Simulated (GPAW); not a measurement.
Two runs for the Zr L₃ edge of atom 1 in ZrO2 (P4_2/nmc). Run A: GPAW, PBE, full core hole (charged cell), 12-atom cell with 5.1 Å between holes, 5×5×5 k points, dipole transitions, Gaussian full width 1.57 eV up to 4 eV, rising linearly to 3.5 eV at 25 eV. Run B differs in one choice.

Energy from the lowest empty level; intensity scaled to a mean of 1 over the first 20 eV:

```
E (eV)     A     B
  -2.0  0.01  0.02
  -1.0  0.67  0.73
   0.0  3.79  3.96
   1.0  3.67  4.16
   2.0  4.48  4.99
   3.0  3.73  3.16
   4.0  1.31  0.90
   5.0  0.52  0.53
   6.0  0.44  0.35
   7.0  0.23  0.15
   8.0  0.13  0.11
   9.0  0.15  0.15
  10.0  0.17  0.18
  11.0  0.18  0.20
  12.0  0.19  0.20
  13.0  0.20  0.19
  14.0  0.22  0.23
  15.0  0.28  0.32
  16.0  0.39  0.45
  17.0  0.51  0.54
  18.0  0.55  0.53
  19.0  0.50  0.47
  20.0  0.44  0.42
  21.0  0.40  0.40
  22.0  0.39  0.39
  23.0  0.39  0.39
  24.0  0.38  0.38
  25.0  0.36  0.37
  26.0  0.35  0.37
  27.0  0.36  0.41
  28.0  0.40  0.47
  29.0  0.47  0.53
  30.0  0.52  0.54
  31.0  0.53  0.53
  32.0  0.51  0.51
```

What was changed?
a) the k mesh of the field
b) the size of the supercell
c) the volume of the cell
d) the broadening

(c): run B changes the volume scale from 1 to 1.06. The scaled spectrum changes by 13 % r.m.s. The highest intensity below 24 eV goes from 2.2 eV (4.62) to 2.0 eV (4.99). Other settings could leave a like mark; this is the one that was changed.

Wall times of the underlying runs (GPAW, PBE, ZrO2, cutoff 500 eV), all on 4 MPI ranks of Arm Neoverse V2, shared host:

| run | atoms | k-mesh | spectrum's k-mesh | empty bands | core hole | wall time |
| --- | --- | --- | --- | --- | --- | --- |
| SCF | 6 | 7×7×5 | – | – | – | 12 s |
| core-level spectrum | 12 | 4×4×4 | 5×5×5 | 103 | FCH | 2 min |
| core-level spectrum | 12 | 4×4×4 | 5×5×5 | 107 | FCH | 2.1 min |

[Banner, clock and machine lines of the logs are left out without a mark of their own.]

[Logs are printed without paths, hosts, clocks, repeated set-up lines and the standing remarks that a program may print on its own settings, such as how far it seeks lower states.]

[Hosts, paths, dates, database ids (printed as entryN), source tags and the programs' standing remarks are cut or masked in the printed files.]

[Lists of maxima count a maximum above −3 eV only where it reaches 4 % of the highest in the window and stands out from its surroundings by 2 % of it (1.5 % where it reaches 55 %); shoulders and weaker maxima are passed over, and of the rest the first, up to two pre-edge ones and the few strongest are named.]
